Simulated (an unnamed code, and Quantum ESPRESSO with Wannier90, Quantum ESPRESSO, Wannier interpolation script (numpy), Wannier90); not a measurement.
## Do two codes agree on the Hall response of Fe4N?

The same cell of Fe4N goes through two programs. Which numbers are robust?

Main program and level: unnamed code, and Quantum ESPRESSO with Wannier90; PBE, plane waves, spinors with spin–orbit coupling; Wannier interpolation.

**1. The structure**

The structure is cubic, space group Pm-3m (No. 221). Conventional cell: a = 3.674 Å, b = 3.674 Å, c = 3.674 Å, α = 90.00°, β = 90.00°, γ = 90.00°. Fe has 2 N at 1.84 Å nearest. Nearest to Fe lie 12 Fe at 2.60 Å. N has 6 Fe at 1.84 Å nearest. Farther neighbours and most contacts between anions are not listed.

The cell is taken from the Materials Project. The cell comes from a database of computed structures and need not be a phase that has been made.

**2. Self-consistent run, the unnamed code**

Anomalous and spin Hall currents need spin–orbit coupling here, so the states are spinors from the start. The run fixes the density and the energy scale for the windows of the Wannier step. With the coupling on, the direction of the moments lowers the symmetry and decides which components may be finite. A path through the zone is solved too, as a test for the model.

Starting order: parallel moments, majority spin along (0.58, 0.58, 0.58).

Input file input.yaml:

```yaml
crystal:
  lattice:
    - [3.673673, 0.0, 0.0]
    - [0.0, 3.673673, 0.0]
    - [0.0, 0.0, 3.673673]
  atoms:
    - { symbol: Fe, position: [0.0, 0.5, 0.5], spin: 2.8, spin_axis: [0.57735027, 0.57735027, 0.57735027] }
    - { symbol: Fe, position: [0.5, 0.5, 0.0], spin: 2.8, spin_axis: [0.57735027, 0.57735027, 0.57735027] }
    - { symbol: Fe, position: [0.5, 0.0, 0.5], spin: 2.8, spin_axis: [0.57735027, 0.57735027, 0.57735027] }
    - { symbol: Fe, position: [0.0, 0.0, 0.0], spin: 2.8, spin_axis: [0.57735027, 0.57735027, 0.57735027] }
    - { symbol: "N", position: [0.5, 0.5, 0.5] }
kpoints:
  mp_grid: { grid: [6, 6, 6] }
  band_path:
    path:
      - [0.0, 0.0, 0.0]
      - [0.0, 0.5, 0.0]
      - [0.5, 0.5, 0.0]
      - [0.0, 0.0, 0.0]
      - [0.5, 0.5, 0.5]
      - [0.0, 0.5, 0.0]
    npoints: 15
scf:
  occupations: { method: fermi_dirac, width: 0.05 }
  n_extra_bands: 45
  max_iter: 120
hamiltonian:
  xc: pbe
  pseudopotentials: { kind: nc_fr }
magnetization:
  noncollinear: true
  spin_orbit: true
basis:
  ecutwfc: 980.0
output:
  write_bands: true
  eigenvalues: true
checkpoint:
  write: ck
```

Launch:

```console
$ dft run input.yaml --threads 4 --pin off --max-ram 16384MiB --backend cpu --events-out ev --progress --plain --runs-dir out
```

Numbers of over 12 decimals in the logs are rounded to 6 here.

Log:

```text
Warning: basis.ecutwfc = 980 eV is below the records' recommended 1224.512381 eV, and the density's cutoff is lower with it unless basis.ecutrho_ratio is high enough to keep the records' density cutoff: compare with a run at a higher cutoff
scf.n_extra_bands = 45 over 69 filled bands (N_el = 69.0): the run solves 114 bands
Engine: dft, aarch64-unknown-linux-gnu
Pseudopotentials: kind: nc_fr
[...]
k-point 0: bands = [... 65 lower, 18.4834, 18.5377, 18.5660, 18.5881, 19.2774, 19.2775, 20.9090, 20.9141, ... 41 higher]
  k-point 1: bands = [... 65 lower, 18.3779, 18.4656, 18.6809, 18.7105, 19.2917, 19.3786, 20.7315, 20.7484, ... 41 higher]
  k-point 2: bands = [... 65 lower, 18.3898, 18.4588, 18.9998, 19.0306, 19.0870, 19.2834, 19.9141, 19.9429, ... 41 higher]
  k-point 31: bands = [... 65 lower, 18.3740, 18.3758, 18.4715, 18.4977, 18.5139, 18.8557, 18.8559, 20.6109, ... 41 higher]
[key lines of the parts left out:]
SCF converged after 15 iterations
Magnetization: |M| = 9.2903 μB,  M = (+5.3637, +5.3637, +5.3637) μB
Free energy (F): -13922.382389 eV
Fermi energy:    19.103847 eV
```

Run time: 2.1 min. Hardware: 4 threads of Arm Neoverse V1, shared host; peak memory 1.9 GiB; 8.2 min of CPU time.

Read from the output:

| Item | Value |
| --- | --- |
| Fermi energy | 19.10 eV |
| magnetization | 9.290 μB |

The run ends ferromagnetic, in the typed pattern.

The cutoff lies under the one recommended for these potentials, to save time; total energies need not be converged at it.

**3. The Wannier set**

Hall sums need up to millions of k-points, far too many to solve directly. Wannier functions carry the Hamiltonian from a coarse mesh to any point. States in the frozen window are kept exactly on the mesh, and the wide outer window gives the s and p orbitals states to project on.

Trial orbitals: Fe 4s, Fe 4p, Fe 3d, N 2s and N 2p (80 spinor functions). The windows are counted from the Fermi energy of the run before: outer to 48.0 eV above it, frozen to 3.0 eV.

input.yaml, the sections that differ from step 2:

```yaml
kpoints:
  mp_grid: { grid: [6, 6, 6] }
checkpoint:
  read: ck
  post_process_only: true
output:
  wannier:
    kmesh: [4, 4, 4]
    projections:
      - { species: Fe, l: s, shell: 4 }
      - { species: Fe, l: p, shell: 4 }
      - { species: Fe, l: d, shell: 3 }
      - { species: "N", l: s, shell: 2 }
      - { species: "N", l: p, shell: 2 }
    seedname: w
    disentanglement:
      window: [0.55, 67.1]
      frozen_window: [0.55, 22.1]
      conv_tol: 1.0e-07
      mix: 1.0
    minimise: true
    conv_tol: 1.0e-05
    max_iter: 1500
    write_tb: true
    ahc: { kmesh: [12, 12, 12], sigma_tolerance_s_per_cm: 10.0 }
# crystal, scf, hamiltonian, magnetization, basis: as in step 2
```

Log:

```text
[...]
Fe: the file doesn't list 4p, so it is added from the neutral free atom
[...]
Crystal: 5 atoms, lattice volume = 49.579 Å³
Basis set: ecut = 980 eV, 3407 PW (Γ)
Bands: 114, of which v1, the nominal top of the filled ones, is band 69 counted from 1 (68 counted from 0)
Symmetry: 6 space group operations + 6 with time reversal
[...]
k-points: 32 of 216 (time reversal used)
[...]
WARN: <dir> 3132 periodic images of 2996 elements of H(R) lie 4.88e-4 to 1.95e-3 Å beyond their element's nearest image, near the 9.77e-4 Å window within which an element is shared among its images; whether they share it moves the interpolated H(k) by 6.0e-2 eV (Frobenius norm, root mean square over the Brillouin zone); at the model's own mesh points H(k) does not change
[key lines of the parts left out:]
Magnetization: |M| = 9.2903 μB,  M = (+5.3637, +5.3637, +5.3637) μB
Free energy (F): -13922.382389 eV
Fermi energy:    19.103847 eV
```

Elapsed: 28 min, on 4 threads; peak memory 1.8 GiB; 1.9 h of CPU time.

This step gave:

- gauge-invariant spread: 43.01 Å²
- total spread: 54.84 Å²
- line searches of the spread: 98
- subspace iterations: 65
- mean miss of frozen states between mesh points: 0.002336 eV

The run warns that some states missed the solver's threshold; the test on the path below shows whether that reached the model.

**4. Sums over the zone**

The Berry curvature peaks sharply where spin–orbit coupling splits states near the Fermi energy, so the sum is repeated on finer meshes, and a temperature smooths the occupation step.

A script picks the subspace from the projections, lowers the spread by a short descent, and takes spin and orbital operators from the orthonormalised projections. Pairs of states closer than 0.02 eV are damped in the spin and orbital sums (the key broadening serves the optics alone). Meshes are rounded to multiples of the Wannier mesh, and the results are averaged over the point group, which imposes its zeros and equalities. The tops of the windows are set anew from the energies on the Wannier mesh. Vectors are given as (σ_yz, σ_zx, σ_xy). The axis is that of the majority spin, which the programs print as a positive magnetization (up less down electrons); the magnetic moment of electrons points against their spin, so papers that count along it give the other sign.

Input file berry.in:

```
seed = w
model = projections
fermi_energy = 19.10385
temperature = 300
threads = 4
electrons = 37
moments = 1.202 1.201 1.201  1.201 1.201 1.202  1.201 1.202 1.201  1.633 1.633 1.633  0.494 0.494 0.494
meshes = 16 16 16  40 40 40  56 56 56
reduce_mesh = true
outer_window = 0.55 66.88
frozen_window = 0.55 22.10
subspace_iterations = 15
spread_steps = 150
start = atomic
broadening = 0.1
plane = -0.5 -0.0 -0.5  1 0 0  0 0 1
plane_points = 61
node_window = 0.2
node_mesh = 10
tight_binding_limit = true
bands_file = bands.tsv
path = 0 0 0  0 0.5 0  0.5 0.5 0  0 0 0  0.5 0.5 0.5  0 0.5 0
check_window = 1.5
```

Launch:

```console
$ python berry.py berry.in
```

Log:

```text
Wannier interpolation of Berry-phase quantities

 bands 178, functions 80, k-points 64 (4 4 4), neighbours 6
 states in the outer window: 139 to 145; frozen: 48 to 51
 subspace: Omega_I = 43.2819 A^2 after 15 iterations; least singular value of the projections 6.94e-02; spread descent 44 steps; share on the trial orbitals 0.9899
 total spread 70.9608 A^2
   n      centre (A)                     spread (A^2)
   1    0.0000    1.8368    1.8368     1.3811
   2    0.0000    1.8368    1.8368     1.3968
   3    1.8368    1.8368    0.0000     1.3620
   4    1.8368    1.8368    0.0000     1.3748
   5    1.8368    0.0000    1.8368     1.3811
   6    1.8368    0.0000    1.8368     1.3968
[...]
sums are averaged over 12 operations of the point group (6 with time reversal)
 Fermi level of the model for 37 electrons at 300 K: 19.1171 eV (+13 meV from the typed one)

 bands on the path within 1.5 eV of the Fermi level: miss against the run's own, r.m.s. 4.7 meV, largest 54 meV (2377 levels)
 model ready after 70 s

 anomalous Hall conductivity at the Fermi level (S/cm)
   mesh            T = 0: yz          zx          xy    |  T: yz          zx          xy       seconds   points summed
   16   16   16       -996.5      -996.5      -996.5  |     -1010.0     -1010.0     -1010.0      22.1      4096
   40   40   40      -1348.9     -1348.9     -1348.9  |     -1281.7     -1281.7     -1281.7      40.9      7424
   56   56   56      -1089.7     -1089.7     -1089.7  |     -1050.4     -1050.4     -1050.4      97.9     18432
 mesh 16 16 16: spin Hall z:xy x:yz y:zx    -100.5    -100.5    -100.5; orbital    2449.5    2449.5    2449.5; Nernst  -3.622  -3.622  -3.622
 mesh 40 40 40: spin Hall z:xy x:yz y:zx     -78.3     -78.3     -78.3; orbital    2461.3    2461.3    2461.3; Nernst   0.084   0.084   0.084
 mesh 56 56 56: spin Hall z:xy x:yz y:zx     -76.3     -76.3     -76.3; orbital    2439.8    2439.8    2439.8; Nernst  -2.124  -2.124  -2.124
 without the off-diagonal position elements, mesh 40 40 40, at T:     -1281.7     -1281.7     -1281.7
 largest part removed by the averaging on the shifted mesh 16 16 16 (noise of model and mesh): ahc 78, shc 71, ohc 181

 at the Fermi level, T = 300 K: states below 36.999, density of states 6.840 /eV a cell
 anomalous Nernst conductivity yz zx xy (A/(m K)):    -2.124    -2.124    -2.124
 plasma energies xx yy zz (eV):    4.153    4.153    4.153
 spin moment of the model (muB):    5.402    5.402    5.402
 orbital moment about the atoms (muB):   0.1554   0.1554   0.1554
 spin Hall conductivity ((hbar/e) S/cm); rows current, columns field
   x         0.0       58.0      -58.0
           -62.6       27.4      -76.3
            62.6       76.3      -27.4
   y       -27.4       62.6       76.3
           -58.0        0.0       58.0
           -76.3      -62.6       27.4
   z        27.4      -76.3      -62.6
            76.3      -27.4       62.6
            58.0      -58.0        0.0
 orbital (atom-centred) Hall conductivity ((hbar/e) S/cm); rows current, columns field
   x         0.0       23.3      -23.3
             2.8       11.5     2439.8
            -2.8    -2439.8      -11.5
   y       -11.5       -2.8    -2439.8
           -23.3        0.0       23.3
          2439.8        2.8       11.5
   z        11.5     2439.8        2.8
         -2439.8      -11.5       -2.8
            23.3      -23.3        0.0
[...]
curvature map on 61 x 61 points: largest |Omega| x y z (A^2)     4203.6      476.6     4202.4

 touching points of neighbouring bands within 0.2 eV: 40 found (40 s; the search isn't exhaustive)
    k (fractional)              lower band  E-EF (eV)  Chern number
   0.0059   0.0059   0.0059       38       0.161 line or unresolved
  -0.2883  -0.2883   0.4151       38       0.009 line or unresolved
   0.4154  -0.2886  -0.2885       38       0.008 line or unresolved
  -0.2886   0.4154  -0.2885       38       0.008 line or unresolved
  -0.1863  -0.1863  -0.1849       37       0.056 line or unresolved
   0.2117   0.2117  -0.1996       36       0.063 line or unresolved
  -0.1996   0.2118   0.2117       36       0.063 line or unresolved
   0.2118  -0.1996   0.2117       36       0.063 line or unresolved
   0.2196   0.2196   0.2196       36       0.066 line or unresolved
  -0.1847  -0.1847   0.2134       37       0.075 line or unresolved
   0.2134  -0.1847  -0.1847       37       0.075 line or unresolved
  -0.1847   0.2134  -0.1847       37       0.075 line or unresolved
   0.1881  -0.3485  -0.0931       38       0.074 line or unresolved
  -0.3485   0.1881  -0.0931       38       0.074 line or unresolved
  -0.3485  -0.0930   0.1881       38       0.074 line or unresolved
  -0.0930  -0.3485   0.1881       38       0.074 line or unresolved
  -0.0930   0.1881  -0.3485       38       0.074 line or unresolved
   0.1881  -0.0930  -0.3485       38       0.074 line or unresolved
   0.0856  -0.1462  -0.1463       38       0.182 line or unresolved
  -0.1462   0.0856  -0.1463       38       0.182 line or unresolved
  -0.1463  -0.1463   0.0856       38       0.182 line or unresolved
  -0.2680  -0.2680   0.1070       37       0.048 line or unresolved
   0.1070  -0.2680  -0.2680       37       0.048 line or unresolved
  -0.2680   0.1070  -0.2680       37       0.048 line or unresolved
   0.3170   0.3170   0.3170       37      -0.015       +1
   0.0030   0.4048   0.2967       36      -0.084 line or unresolved
   0.4048   0.0030   0.2967       36      -0.084 line or unresolved
   0.4048   0.2967   0.0030       36      -0.084 line or unresolved
   0.2967   0.4048   0.0030       36      -0.084 line or unresolved
   0.0030   0.2968   0.4046       36      -0.084 line or unresolved
   0.2968   0.0030   0.4046       36      -0.084 line or unresolved
  -0.4976   0.1373  -0.4775       37       0.000 line or unresolved
   0.1373  -0.4976  -0.4775       37       0.000 line or unresolved
  -0.4775   0.1373  -0.4976       37       0.000 line or unresolved
   0.1373  -0.4775  -0.4976       37       0.000 line or unresolved
  -0.4775  -0.4976   0.1373       37       0.000 line or unresolved
  -0.4976  -0.4775   0.1373       37       0.000 line or unresolved
  -0.3124  -0.3124  -0.4570       37      -0.145 line or unresolved
  -0.3124  -0.4570  -0.3124       37      -0.145 line or unresolved
  -0.4570  -0.3124  -0.3124       37      -0.145 line or unresolved

 done after 326 s
```

The job ended after 5.4 min (4 threads; peak memory 1 GiB).

The model follows the run's bands within 1.5 eV of the Fermi energy to 4.7 meV r.m.s. and 54 meV at worst, inside the 50 and 400 meV that were set as limits.

On the meshes from coarse to fine the Hall conductivity along the spin axis at 300 K reads -1749, -2220 and -1819 S/cm. The last step changes it by about 22 %, so the sum is not converged.

T = 300 K, mesh [56, 56, 56]. Table of anomalous Hall conductivity, yz = zx = xy by shift of the Fermi energy, zero at the neutral filling:

| shift of the Fermi energy (eV) | anomalous Hall conductivity, yz = zx = xy (S/cm) |
| --- | --- |
| -1.50 | -231 |
| -1.40 | -691 |
| -1.30 | -313 |
| -1.20 | -102 |
| -1.10 | -4.6 |
| -1.00 | -148 |
| -0.90 | -287 |
| -0.80 | -173 |
| -0.65 | -456 |
| -0.55 | -151 |
| -0.45 | -57.5 |
| -0.35 | -197 |
| -0.25 | -383 |
| -0.15 | -1006 |
| -0.05 | -1170 |
| 0.00 | -1050 |
| 0.05 | -887 |
| 0.15 | -587 |
| 0.25 | -475 |
| 0.35 | -509 |
| 0.45 | -439 |
| 0.55 | -616 |
| 0.65 | -604 |
| 0.80 | -332 |
| 0.90 | -424 |
| 1.00 | -263 |
| 1.10 | -187 |
| 1.20 | -32.5 |
| 1.30 | -303 |
| 1.40 | -342 |
| 1.50 | -36.9 |

**5. SCF on spinors, Quantum ESPRESSO**

The second program starts from the same cell and the same pattern of moments (typed as fractions of the valence charge, somewhat larger).

Starting order: parallel moments, majority spin along (0.58, 0.58, 0.58).

Input file scf.in:

```
&control
  calculation = 'scf', prefix = 'w', outdir = './tmp', pseudo_dir = './pseudo'
/
&system
  ibrav = 0, nat = 5, ntyp = 2
  ecutwfc = 77
  occupations = 'smearing', smearing = 'fd', degauss = 0.003675
  nbnd = 115
  noncolin = .true., lspinorb = .true.
  starting_magnetization(1) = 0.262, angle1(1) = 54.7356, angle2(1) = 45.0000
/
&electrons
  conv_thr = 1e-09, mixing_beta = 0.4, mixing_mode = 'plain', electron_maxstep = 100
/
CELL_PARAMETERS angstrom
 3.67367300 0.00000000 0.00000000
 0.00000000 3.67367300 0.00000000
 0.00000000 0.00000000 3.67367300
ATOMIC_SPECIES
 Fe 1.0 Fe.upf
 N 1.0 N.upf
ATOMIC_POSITIONS crystal
 Fe 0.00000000 0.50000000 0.50000000
 Fe 0.50000000 0.50000000 0.00000000
 Fe 0.50000000 0.00000000 0.50000000
 Fe 0.00000000 0.00000000 0.00000000
 N 0.50000000 0.50000000 0.50000000
K_POINTS automatic
 6 6 6 0 0 0
```

Launch:

```console
$ OMP_NUM_THREADS=1 mpirun -n 4 pw.x -nk 4 -in scf.in > scf.out
```

Log:

```text
[excerpt: banner, timings and solver notes left out]
Program PWSCF v.7.5 starts
     bravais-lattice index     =            0
     lattice parameter (alat)  =       6.9422  a.u.
     unit-cell volume          =     334.5785 (a.u.)^3
     number of atoms/cell      =            5
     number of atomic types    =            2
     number of electrons       =        69.00
     number of Kohn-Sham states=          115
[...]
Called by *egterg:
     Called by h_psi:
     General routines
     Parallel routines
=------------------------------------------------------------------------------=
   JOB DONE.
=------------------------------------------------------------------------------=
=------------------------------------------------------------------------------=
   JOB DONE.
=------------------------------------------------------------------------------=
[key lines of the parts left out:]
total magnetization       =     5.37     5.37     5.37 Bohr mag/cell
!    total energy              =   -1023.31088684 Ry
the Fermi energy is    19.1060 ev
convergence has been achieved in  15 iterations
```

Read from the output:

| Item | Value |
| --- | --- |
| Fermi energy | 19.11 eV |
| magnetization | 5.37, 5.37, 5.37 μB |
| absolute magnetization | 9.68 μB |

The run ends ferromagnetic, in the typed pattern.

**6. Non-self-consistent run**

This interface needs every point of a uniform mesh, without symmetry, and many empty states for the outer window.

Input file nscf.in:

```
&control
  calculation = 'nscf', prefix = 'w', outdir = './tmp', pseudo_dir = './pseudo', verbosity = 'low'
/
&system
  ibrav = 0, nat = 5, ntyp = 2
  ecutwfc = 77
  occupations = 'smearing', smearing = 'fd', degauss = 0.003675
  nbnd = 194
  noncolin = .true., lspinorb = .true.
  starting_magnetization(1) = 0.262, angle1(1) = 54.7356, angle2(1) = 45.0000
  nosym = .true., noinv = .true.
/
&electrons
  conv_thr = 1e-09, mixing_beta = 0.4, mixing_mode = 'plain', electron_maxstep = 100, diago_full_acc = .true.
/
CELL_PARAMETERS angstrom
 3.67367300 0.00000000 0.00000000
 0.00000000 3.67367300 0.00000000
 0.00000000 0.00000000 3.67367300
ATOMIC_SPECIES
 Fe 1.0 Fe.upf
 N 1.0 N.upf
ATOMIC_POSITIONS crystal
 Fe 0.00000000 0.50000000 0.50000000
 Fe 0.50000000 0.50000000 0.00000000
 Fe 0.50000000 0.00000000 0.50000000
 Fe 0.00000000 0.00000000 0.00000000
 N 0.50000000 0.50000000 0.50000000
K_POINTS crystal
64
 0.0000000000 0.0000000000 0.0000000000 0.01562500
 0.0000000000 0.0000000000 0.2500000000 0.01562500
 0.0000000000 0.0000000000 0.5000000000 0.01562500
 ... (the rest of the uniform mesh)
```

Launch:

```console
$ OMP_NUM_THREADS=1 mpirun -n 4 pw.x -nk 4 -in nscf.in > nscf.out
```

Log:

```text
[excerpt: banner, timings and solver notes left out]
[banner, memory and clock lines left out]
     bravais-lattice index     =            0
     lattice parameter (alat)  =       6.9422  a.u.
     unit-cell volume          =     334.5785 (a.u.)^3
     number of atoms/cell      =            5
     number of atomic types    =            2
     number of electrons       =        69.00
     number of Kohn-Sham states=          194
     kinetic-energy cutoff     =      77.0000  Ry
     charge density cutoff     =     308.0000  Ry
[...]
61.5414  62.0676  63.6246  63.6758  64.1194  64.1730  64.8477  65.3802
    65.5146  65.6616  65.7342  65.8983  66.3775  66.3968  66.4219  66.4449
    66.8445  66.8889  69.4363  69.7865  69.9673  69.9811  70.4103  70.4215
    71.0720  71.0986  71.4258  71.5487  71.9075  71.9242  71.9288  72.4324
    72.8648  72.8733
     the Fermi energy is    19.0966 ev
     (compare with:    19.1060 eV, computed in scf)
     XML data file, pseudopotentials, collected wavefunctions
```

(Part 1 of 2 ends here.)

[Logs and program files are shortened in this print: banners, set-up blocks, solver, clock and traceback lines can be left out without a mark of their own.]

[Logs are printed without paths, hosts, clocks, repeated set-up lines and the standing remarks that a program may print on its own settings, such as how far it seeks lower states.]

[Hosts, paths, dates, database ids (printed as entryN), source tags and the programs' standing remarks are cut or masked in the printed files.]

[Where a cell is said to come from a database of computed structures, the database is the Materials Project.]

[Lattice constants of own cells that a recipe calls measured were typed without a cited source.]
